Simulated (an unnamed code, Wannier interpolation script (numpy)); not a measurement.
# PdPt: Hall response under strain

How sensitive is the Hall response of PdPt to the lattice?

Method: PBE, plane waves, spinors with spin–orbit coupling; Wannier interpolation on the unnamed code's states.

## Step 1: The starting structure

Symmetry: R-3m, No. 166, trigonal system. Conventional cell: a = 2.767 Å, b = 2.767 Å, c = 13.681 Å, α = 90.00°, β = 90.00°, γ = 120.00°. Nearest to Pd lie 6 Pd at 2.77 Å and 6 Pt at 2.78 Å. Nearest to Pt lie 6 Pt at 2.77 Å and 6 Pd at 2.78 Å. Farther neighbours are not listed.

As a file:

```cif
data_structure
_symmetry_space_group_name_H-M 'P 1'
_symmetry_Int_Tables_number 1
_cell_length_a 4.8320
_cell_length_b 4.8320
_cell_length_c 4.8320
_cell_angle_alpha 33.273
_cell_angle_beta 33.273
_cell_angle_gamma 33.273
_cell_volume 30.23
loop_
_atom_site_label
_atom_site_type_symbol
_atom_site_fract_x
_atom_site_fract_y
_atom_site_fract_z
_atom_site_occupancy
Pd1 Pd 0.00000 0.00000 0.00000 1
Pt2 Pt 0.50000 0.50000 0.50000 1
```

The cell is taken from the Materials Project. The cell comes from a database of computed structures and need not be a phase that has been made.

## Step 2: The state with spin–orbit coupling, the unnamed code

A spin Hall current needs spin–orbit coupling here, so the states are spinors from the start. The run fixes the density and the energy scale for the windows of the Wannier step. A path through the zone is solved too, as a test for the model.

input.yaml reads:

```yaml
crystal:
  lattice:
    - [1.3834012978, 0.7987071117, 4.5603668681]
    - [-1.3834012978, 0.7987071117, 4.5603668681]
    - [0.0, -1.5974142233, 4.5603668681]
  atoms:
    - { symbol: Pd, position: [0.0, 0.0, 0.0] }
    - { symbol: Pt, position: [0.5, 0.5, 0.5] }
kpoints:
  mp_grid: { grid: [9, 9, 9] }
  band_path:
    path:
      - [0.0, 0.0, 0.0]
      - [0.5, 0.5, 0.5]
      - [0.8128837586, 0.1871162414, 0.5]
      - [0.5, -0.1871162414, 0.1871162414]
      - [0.5, 0.0, 0.0]
      - [0.0, 0.0, 0.0]
    npoints: 15
scf:
  occupations: { method: fermi_dirac, width: 0.05 }
  n_extra_bands: 18
  max_iter: 120
hamiltonian:
  xc: pbe
magnetization:
  noncollinear: true
  spin_orbit: true
output:
  write_bands: true
  eigenvalues: true
checkpoint:
  write: ck
```

On the command line:

```sh
> dft run input.yaml --threads 4 --pin off --max-ram 9216MiB --backend cpu --events-out ev --progress --plain --runs-dir out
```

Numbers of over 12 decimals in the logs are rounded to 6 here.

The program printed:

```text
[...]
k-point 0: bands = [... 32 lower, 19.9474, 19.9474, 21.0526, 21.0526, 21.3791, 21.3791, 21.4967, 21.4967, ... 14 higher]
  k-point 1: bands = [... 32 lower, 19.7553, 19.7553, 20.0032, 20.0032, 21.1510, 21.1510, 23.4431, 23.4431, ... 14 higher]
  k-point 2: bands = [... 32 lower, 19.5009, 19.5009, 20.2669, 20.2669, 20.8663, 20.8663, 25.3194, 25.3194, ... 14 higher]
  k-point 84: bands = [... 32 lower, 19.5993, 19.5993, 19.8637, 19.8637, 20.5347, 20.5347, 21.0101, 21.0101, ... 14 higher]
[key lines of the parts left out:]
SCF converged after 9 iterations
Magnetization: |M| = 0.0000 μB,  M = (+0.0000, +0.0000, +0.0000) μB
Free energy (F): -19532.685158 eV
Fermi energy:    21.281862 eV
```

Elapsed: 7.3 s, on 4 threads of Intel Xeon Platinum 8375C at 2.90GHz (Ice Lake), shared host; peak memory 0.73 GiB; 27 s of CPU time.

Read from the output:

- Fermi energy: 21.28 eV

The run, held to time reversal, converged; its Fermi energy lies at 21.28 eV on this program's zero.

## Step 3: Overlaps and projections

The dense sums are done on a tight-binding model made from this coarse mesh. The frozen window covers the Fermi energy, where the model has to be best; the outer window reaches high to give the trial orbitals states to project on.

Trial orbitals: Pd 5s, Pd 5p, Pd 4d, Pt 6s, Pt 6p and Pt 5d (36 spinor functions). The windows are counted from the Fermi energy of the run before: outer to 40.7 eV above it, frozen to 3.0 eV.

input.yaml, the sections that differ from step 2:

```yaml
kpoints:
  mp_grid: { grid: [9, 9, 9] }
checkpoint:
  read: ck
output:
  wannier:
    kmesh: [6, 6, 6]
    projections:
      - { species: Pd, l: s, shell: 5 }
      - { species: Pd, l: p, shell: 5 }
      - { species: Pd, l: d, shell: 4 }
      - { species: Pt, l: s, shell: 6 }
      - { species: Pt, l: p, shell: 6 }
      - { species: Pt, l: d, shell: 5 }
    seedname: w
    disentanglement: { window: [12.21, 61.98], frozen_window: [12.21, 24.28] }
# crystal, scf, hamiltonian, magnetization: as in step 2
```

The program printed:

```text
[...]
Pd: the file doesn't list 5s, so it is added from the neutral free atom; the dataset's partial waves leave at most 7.1e-5 of an orbital's norm unspanned inside its sphere
Pd: the file doesn't list 5p, so it is added from the neutral free atom; the dataset's partial waves leave at most 3.7e-4 of an orbital's norm unspanned inside its sphere
[...]
k-point 0: bands = [... 32 lower, 19.9474, 19.9474, 21.0526, 21.0526, 21.3791, 21.3791, 21.4967, 21.4967, ... 14 higher]
  k-point 1: bands = [... 32 lower, 19.7553, 19.7553, 20.0031, 20.0031, 21.1509, 21.1509, 23.4430, 23.4430, ... 14 higher]
  k-point 2: bands = [... 32 lower, 19.5009, 19.5009, 20.2668, 20.2668, 20.8663, 20.8663, 25.3194, 25.3194, ... 14 higher]
  k-point 84: bands = [... 32 lower, 19.5993, 19.5993, 19.8637, 19.8637, 20.5347, 20.5347, 21.0101, 21.0101, ... 14 higher]
[key lines of the parts left out:]
SCF converged after 3 iterations
Magnetization: |M| = 0.0000 μB,  M = (+0.0000, +0.0000, +0.0000) μB
Free energy (F): -19532.685158 eV
Fermi energy:    21.281829 eV
```

It took 29 s on 4 threads; peak memory 1.6 GiB.

The run wrote the overlaps, projections and energies for the next step.

## Step 4: Berry-phase sums

The spin Berry curvature peaks sharply where spin–orbit coupling splits states near the Fermi energy, so the sum is repeated on finer meshes, and a temperature smooths the occupation step.

A script picks the subspace from the projections, lowers the spread by a short descent, and takes spin and orbital operators from the orthonormalised projections. Pairs of states closer than 0.02 eV are damped in the spin and orbital sums (the key broadening serves the optics alone). Meshes are rounded to multiples of the Wannier mesh, and the results are averaged over the point group, which imposes its zeros and equalities. The tops of the windows are set anew from the energies on the Wannier mesh. The key l_leaves_out drops the listed p shells from the orbital operator. 

berry.in reads:

```
seed = w
model = projections
fermi_energy = 21.28186
temperature = 300
threads = 4
electrons = 20
meshes = 18 18 18  36 36 36  54 54 54
reduce_mesh = true
outer_window = 12.21 61.20
frozen_window = 12.21 24.28
subspace_iterations = 15
spread_steps = 150
start = atomic
l_leaves_out = 2 5  # p shells of the metals
broadening = 0.1
bands_file = bands.tsv
path = 0 0 0  0.5 0.5 0.5  0.81288376 0.18711624 0.5  0.5 -0.18711624 0.18711624  0.5 0 0  0 0 0
check_window = 1.5
```

On the command line:

```sh
> python berry.py berry.in
```

The program printed:

```text
Wannier interpolation of Berry-phase quantities

 bands 86, functions 36, k-points 216 (6 6 6), neighbours 8
 states in the outer window: 62 to 68; frozen: 20 to 24
 subspace: Omega_I = 29.1266 A^2 after 15 iterations; least singular value of the projections 4.78e-02; spread descent 65 steps; share on the trial orbitals 0.9909
 total spread 46.9647 A^2
   n      centre (A)                     spread (A^2)
   1    0.0000    0.0000    0.0000     1.6341
   2    0.0000    0.0000    0.0000     1.6341
   3    0.0000    0.0000    0.0000     2.1723
   4    0.0000    0.0000    0.0000     2.1723
   5    0.0000    0.0000    0.0000     2.1188
   6    0.0000    0.0000    0.0000     2.1188
[...]
sums are averaged over 24 operations of the point group (12 with time reversal)
 Fermi level of the model for 20 electrons at 300 K: 21.2867 eV (+5 meV from the typed one)

 bands on the path within 1.5 eV of the Fermi level: miss against the run's own, r.m.s. 2.7 meV, largest 20 meV (856 levels)
 model ready after 46 s

 anomalous Hall conductivity at the Fermi level (S/cm)
   mesh            T = 0: yz          zx          xy    |  T: yz          zx          xy       seconds   points summed
   18   18   18          0.0         0.0         0.0  |         0.0         0.0         0.0       6.3      5832
   36   36   36          0.0         0.0         0.0  |         0.0         0.0         0.0       7.3      6912
   54   54   54          0.0         0.0         0.0  |         0.0         0.0         0.0      17.8     18360
 mesh 18 18 18: spin Hall z:xy x:yz y:zx    2114.0    1892.9    1701.5; orbital    1264.6     804.3     193.7; Nernst   0.000   0.000   0.000
 mesh 36 36 36: spin Hall z:xy x:yz y:zx    2164.3    1943.8    1822.5; orbital    1175.7     911.3     172.2; Nernst   0.000   0.000   0.000
 mesh 54 54 54: spin Hall z:xy x:yz y:zx    2222.2    1925.4    1759.0; orbital    1173.8     805.7     183.2; Nernst   0.000   0.000   0.000
 largest part removed by the averaging on the shifted mesh 18 18 18 (noise of model and mesh): ahc 0, shc 57, ohc 80

 at the Fermi level, T = 300 K: states below 19.993, density of states 3.374 /eV a cell
[...]
plasma energies xx yy zz (eV):    6.763    6.763    5.862
[...]
spin Hall conductivity ((hbar/e) S/cm); rows current, columns field
   x       -92.0        0.0        0.0
             0.0       92.0     1925.4
             0.0    -1759.0        0.0
   y         0.0       92.0    -1925.4
            92.0        0.0        0.0
          1759.0        0.0        0.0
   z         0.0     2222.2        0.0
         -2222.2        0.0        0.0
             0.0        0.0        0.0
 orbital (atom-centred) Hall conductivity ((hbar/e) S/cm); rows current, columns field
   x       -46.9        0.0        0.0
             0.0       46.9      805.7
             0.0     -183.2        0.0
   y         0.0       46.9     -805.7
            46.9        0.0        0.0
           183.2        0.0        0.0
   z         0.0     1173.8        0.0
         -1173.8        0.0        0.0
             0.0        0.0        0.0
[...]
done after 78 s
```

The job ended after 78 s (4 threads; peak memory 0.98 GiB; 3 min of CPU time).

The model follows the run's bands within 1.5 eV of the Fermi energy to 2.7 meV r.m.s. and 20 meV at worst, inside the 50 and 400 meV that were set as limits.

On the meshes from coarse to fine the spin Hall component z:xy at 300 K reads 2114, 2164 and 2222 (hbar/e) S/cm. The last step changes it by about 3 %, in the same direction as the step before and not much less, so it is still drifting.

T = 300 K, mesh [54, 54, 54]. Spin Hall conductivity against shift of the Fermi energy, zero at the neutral filling; values in (hbar/e) S/cm:

| shift of the Fermi energy (eV) | z:xy | x:yz | y:zx |
| --- | --- | --- | --- |
| -1.50 | -221 | -243 | -264 |
| -1.40 | -383 | -227 | -257 |
| -1.30 | -260 | -79.8 | -88.6 |
| -1.20 | 63.5 | 88.3 | 67.1 |
| -1.10 | 197 | 156 | 150 |
| -1.00 | 276 | 214 | 228 |
| -0.90 | 384 | 289 | 329 |
| -0.80 | 515 | 392 | 435 |
| -0.65 | 727 | 554 | 612 |
| -0.55 | 868 | 730 | 742 |
| -0.45 | 1245 | 968 | 941 |
| -0.35 | 1722 | 1323 | 1238 |
| -0.25 | 2116 | 1683 | 1613 |
| -0.15 | 2308 | 1951 | 1839 |
| -0.05 | 2284 | 2027 | 1847 |
| 0.00 | 2222 | 1925 | 1759 |
| 0.05 | 2141 | 1795 | 1648 |
| 0.15 | 1952 | 1610 | 1480 |
| 0.25 | 1696 | 1387 | 1279 |
| 0.35 | 1459 | 1153 | 1060 |
| 0.45 | 1284 | 944 | 845 |
| 0.55 | 1127 | 803 | 672 |
| 0.65 | 988 | 729 | 565 |
| 0.80 | 799 | 614 | 532 |
| 0.90 | 690 | 548 | 517 |
| 1.00 | 607 | 503 | 486 |
| 1.10 | 549 | 471 | 459 |
| 1.20 | 500 | 443 | 433 |
| 1.30 | 447 | 415 | 406 |
| 1.40 | 409 | 390 | 383 |
| 1.50 | 378 | 371 | 363 |

## Step 5: The state with spin–orbit coupling, the unnamed code

The cell is changed (volume strain -0.060, counted from the unstrained cell), and the chain is run anew.

The cell differs from the one that the last finished run ended in (a 4.832 → 4.733 Å, b 4.832 → 4.733 Å, c 4.832 → 4.733 Å).

input.yaml, the sections that differ from step 3:

```yaml
crystal:
  lattice:
    - [1.35516069, 0.78240239, 4.46727203]
    - [-1.35516069, 0.78240239, 4.46727203]
    - [0.0, -1.56480478, 4.46727203]
  atoms:
    - { symbol: Pd, position: [0.0, 0.0, 0.0] }
    - { symbol: Pt, position: [0.5, 0.5, 0.5] }
kpoints:
  mp_grid: { grid: [9, 9, 9] }
  band_path:
    path:
      - [0.0, 0.0, 0.0]
      - [0.5, 0.5, 0.5]
      - [0.8128837586, 0.1871162414, 0.5]
      - [0.4999999999, -0.1871162412, 0.1871162413]
      - [0.5, 2.0e-10, -1.0e-10]
      - [0.0, 0.0, 0.0]
    npoints: 15
output:
  write_bands: true
  eigenvalues: true
checkpoint:
  write: ck
# scf, hamiltonian, magnetization: as in step 3
```

On the command line:

```sh
> dft run input.yaml --threads 4 --pin off --max-ram 9216MiB --backend cpu --events-out ev --progress --plain --runs-dir out
```

The program printed:

```text
[...]
Crystal: 2 atoms, lattice volume = 28.419 Å³
Basis set: ecut = 420 eV, 555 PW (Γ), FFT grids on a1−a3, a2−a3, a3
Bands: 54, of which v1, the nominal top of the filled ones, is band 36 counted from 1 (35 counted from 0)
Symmetry: 12 space group operations + 12 with time reversal
[...]
k-points: 85 of 729
[...]
k-point 0: bands = [... 32 lower, 21.6196, 21.6196, 22.8797, 22.8797, 23.0022, 23.0022, 23.3304, 23.3304, ... 14 higher]
  k-point 1: bands = [... 32 lower, 21.3995, 21.3995, 21.6799, 21.6799, 22.9618, 22.9618, 25.3191, 25.3191, ... 14 higher]
  k-point 2: bands = [... 32 lower, 21.1145, 21.1145, 21.9711, 21.9711, 22.6392, 22.6392, 27.3337, 27.3337, ... 14 higher]
  k-point 84: bands = [... 32 lower, 21.2323, 21.2323, 21.5254, 21.5254, 22.2676, 22.2676, 22.7871, 22.7871, ... 14 higher]
[key lines of the parts left out:]
SCF converged after 9 iterations
Magnetization: |M| = 0.0000 μB,  M = (+0.0000, +0.0000, +0.0000) μB
Free energy (F): -19532.546871 eV
Fermi energy:    23.099271 eV
```

Wall time 7.1 s (4 threads); peak memory 0.74 GiB; 26 s of CPU time.

Read from the output:

```yaml
fermi_energy: 23.10 eV
```

The run, held to time reversal, converged; its Fermi energy lies at 23.10 eV on this program's zero.

## Step 6: Wannier functions

The Wannier step is made anew for this run.

Trial orbitals: Pd 5s, Pd 5p, Pd 4d, Pt 6s, Pt 6p and Pt 5d (36 spinor functions). The windows are counted from the Fermi energy of the run before: outer to 42.4 eV above it, frozen to 3.0 eV.

input.yaml, the sections that differ from step 5:

```yaml
kpoints:
  mp_grid: { grid: [9, 9, 9] }
checkpoint:
  read: ck
output:
  wannier:
    kmesh: [6, 6, 6]
    projections:
      - { species: Pd, l: s, shell: 5 }
      - { species: Pd, l: p, shell: 5 }
      - { species: Pd, l: d, shell: 4 }
      - { species: Pt, l: s, shell: 6 }
      - { species: Pt, l: p, shell: 6 }
      - { species: Pt, l: d, shell: 5 }
    seedname: w
    disentanglement: { window: [13.42, 65.51], frozen_window: [13.42, 26.1] }
# crystal, scf, hamiltonian, magnetization: as in step 5
```

The program printed:

```text
[...]
Crystal: 2 atoms, lattice volume = 28.419 Å³
Basis set: ecut = 420 eV, 555 PW (Γ), FFT grids on a1−a3, a2−a3, a3
Bands: 54, of which v1, the nominal top of the filled ones, is band 36 counted from 1 (35 counted from 0)
Symmetry: 12 space group operations + 12 with time reversal
[...]
k-points: 85 of 729
[...]
k-point 0: bands = [... 32 lower, 21.6196, 21.6196, 22.8797, 22.8797, 23.0022, 23.0022, 23.3304, 23.3304, ... 14 higher]
  k-point 1: bands = [... 32 lower, 21.3995, 21.3995, 21.6799, 21.6799, 22.9618, 22.9618, 25.3191, 25.3191, ... 14 higher]
  k-point 2: bands = [... 32 lower, 21.1145, 21.1145, 21.9711, 21.9711, 22.6392, 22.6392, 27.3337, 27.3337, ... 14 higher]
  k-point 84: bands = [... 32 lower, 21.2323, 21.2323, 21.5254, 21.5254, 22.2675, 22.2675, 22.7871, 22.7871, ... 14 higher]
[key lines of the parts left out:]
SCF converged after 3 iterations
Magnetization: |M| = 0.0000 μB,  M = (+0.0000, +0.0000, +0.0000) μB
Free energy (F): -19532.546871 eV
Fermi energy:    23.099233 eV
```

Wall time 29 s (4 threads); peak memory 1.6 GiB; 85 s of CPU time.

The run wrote the overlaps, projections and energies for the next step.

## Step 7: Sums over the zone

The script again builds its own model from the overlaps and sums it.

berry.in reads:

```
seed = w
model = projections
fermi_energy = 23.09927
temperature = 300
threads = 4
electrons = 20
meshes = 18 18 18  36 36 36  54 54 54
reduce_mesh = true
outer_window = 13.42 64.77
frozen_window = 13.42 26.10
subspace_iterations = 15
spread_steps = 150
start = atomic
broadening = 0.05
bands_file = bands.tsv
path = 0 0 0  0.5 0.5 0.5  0.81288376 0.18711624 0.5  0.5 -0.18711624 0.18711624  0.5 2e-10 -1e-10  0 0 0
check_window = 1.5
```

On the command line:

```sh
> python berry.py berry.in
```

The program printed:

```text
Wannier interpolation of Berry-phase quantities

 bands 88, functions 36, k-points 216 (6 6 6), neighbours 8
 states in the outer window: 64 to 70; frozen: 20 to 24
 subspace: Omega_I = 28.5992 A^2 after 15 iterations; least singular value of the projections 4.38e-02; spread descent 65 steps; share on the trial orbitals 0.9905
 total spread 46.0212 A^2
   n      centre (A)                     spread (A^2)
   1    0.0000    0.0000    0.0000     1.5913
   2    0.0000    0.0000    0.0000     1.5913
   3    0.0000    0.0000    0.0000     2.1158
   4    0.0000    0.0000    0.0000     2.1158
   5    0.0000    0.0000    0.0000     2.0633
   6    0.0000    0.0000    0.0000     2.0633
[...]
sums are averaged over 24 operations of the point group (12 with time reversal)
 Fermi level of the model for 20 electrons at 300 K: 23.1038 eV (+5 meV from the typed one)

 bands on the path within 1.5 eV of the Fermi level: miss against the run's own, r.m.s. 3.4 meV, largest 23 meV (776 levels)
 model ready after 44 s

 anomalous Hall conductivity at the Fermi level (S/cm)
   mesh            T = 0: yz          zx          xy    |  T: yz          zx          xy       seconds   points summed
   18   18   18          0.0         0.0         0.0  |         0.0         0.0         0.0       5.4      5832
   36   36   36          0.0         0.0         0.0  |         0.0         0.0         0.0       6.0      6912
   54   54   54          0.0         0.0         0.0  |         0.0         0.0         0.0      15.5     18360
 mesh 18 18 18: spin Hall z:xy x:yz y:zx    2046.4    1984.4    1773.0; orbital     181.1    -294.7    -881.6; Nernst   0.000   0.000   0.000
 mesh 36 36 36: spin Hall z:xy x:yz y:zx    2151.6    2005.0    1811.9; orbital      56.3    -128.7    -778.0; Nernst   0.000   0.000   0.000
 mesh 54 54 54: spin Hall z:xy x:yz y:zx    2169.4    2049.3    1853.4; orbital      69.6    -190.5    -756.3; Nernst   0.000   0.000   0.000
 largest part removed by the averaging on the shifted mesh 18 18 18 (noise of model and mesh): ahc 0, shc 99, ohc 144

 at the Fermi level, T = 300 K: states below 19.992, density of states 3.117 /eV a cell
[...]
plasma energies xx yy zz (eV):    7.474    7.474    6.299
[...]
spin Hall conductivity ((hbar/e) S/cm); rows current, columns field
   x       -74.1        0.0        0.0
             0.0       74.1     2049.3
             0.0    -1853.4        0.0
   y         0.0       74.1    -2049.3
            74.1        0.0        0.0
          1853.4        0.0        0.0
   z         0.0     2169.4        0.0
         -2169.4        0.0        0.0
             0.0        0.0        0.0
 orbital (atom-centred) Hall conductivity ((hbar/e) S/cm); rows current, columns field
   x       -91.7        0.0        0.0
             0.0       91.7     -190.5
             0.0      756.3        0.0
   y         0.0       91.7      190.5
            91.7        0.0        0.0
          -756.3        0.0        0.0
   z         0.0       69.6        0.0
           -69.6        0.0        0.0
             0.0        0.0        0.0
[...]
done after 71 s
```

It took 71 s on 4 threads; peak memory 1 GiB.

The model follows the run's bands within 1.5 eV of the Fermi energy to 3.4 meV r.m.s. and 23 meV at worst, inside the 50 and 400 meV that were set as limits.

On the meshes from coarse to fine the spin Hall component z:xy at 300 K reads 2046, 2152 and 2169 (hbar/e) S/cm. The last step changes it by under 1 %, so at the Fermi energy the sum has settled for this model.

(Part 1 of 2 ends here.)

[Logs and program files are shortened in this print: banners, set-up blocks, solver, clock and traceback lines can be left out without a mark of their own.]

[Logs are printed without paths, hosts, clocks, repeated set-up lines and the standing remarks that a program may print on its own settings, such as how far it seeks lower states.]

[Hosts, paths, dates, database ids (printed as entryN), source tags and the programs' standing remarks are cut or masked in the printed files.]

[Where a cell is said to come from a database of computed structures, the database is the Materials Project.]

[Lattice constants of own cells that a recipe calls measured were typed without a cited source.]
